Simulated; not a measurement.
# Direct or indirect: InTe sheet (C2/m)

```
CELL_PARAMETERS angstrom
6.14958 0.17542 0.00000
-4.69648 3.97382 0.00000
0.00000 0.00000 18.74000
ATOMIC_POSITIONS crystal
Te 0.59647 0.40353 0.40010
Te 0.17016 0.82984 0.59990
In 0.00291 0.99709 0.48252
In 0.76373 0.23627 0.51748
```

Method: PBE, independent particles, without spin-orbit coupling, line width 0.1 eV (Gaussian). The band structure gives a fundamental gap of 1.15 eV. The spectrum of vertical transitions near the edge:

| E (eV) | absorbance (%), E ∥ x | absorbance (%), E ∥ y |
| --- | --- | --- |
| 0.66 | 0.00 | 0.00 |
| 0.78 | 0.00 | 0.00 |
| 0.90 | 0.00 | 0.00 |
| 1.02 | 0.00 | 0.00 |
| 1.14 | 0.00 | 0.00 |
| 1.26 | 0.00 | 0.00 |
| 1.38 | 0.05 | 0.01 |
| 1.50 | 1.06 | 0.13 |
| 1.62 | 3.51 | 0.47 |
| 1.74 | 4.31 | 0.93 |
| 1.86 | 4.66 | 1.84 |
| 1.98 | 4.82 | 2.00 |
| 2.10 | 5.56 | 2.17 |
| 2.22 | 10.60 | 3.15 |
| 2.34 | 15.85 | 4.29 |
| 2.46 | 11.80 | 4.67 |
| 2.58 | 10.12 | 8.81 |
| 2.70 | 8.14 | 10.43 |
| 2.82 | 6.29 | 8.70 |

**Question.** Is the gap direct or indirect, and about where do vertical transitions set in?

**Answer.** Indirect, by the band path, whose least direct gap is 1.55 eV. The curves fit this: they stay near zero above 1.15 eV and rise only from about 1.5 eV, though a forbidden direct transition would look alike. Lines are broadened by 0.1 eV, which spreads the edge, and phonons, which would give weak absorption from the fundamental gap up, are left out.

Cells made by substitution are models, which may or may not match a known phase.

Wall times of the underlying runs (PBE, InTe, 4 atoms, k-mesh 7×7×1, cutoff 420 eV), all on 4 threads of Intel Xeon 6975P-C (Granite Rapids), shared host:

| run | dense mesh | wall time |
| --- | --- | --- |
| cell relaxation | – | 27 s |
| SCF and bands | – | 6.7 s |
| SCF and optical response | 12×12×1 | 69 s |

[Logs are printed without paths, hosts, clocks, repeated set-up lines and the standing remarks that a program may print on its own settings, such as how far it seeks lower states.]
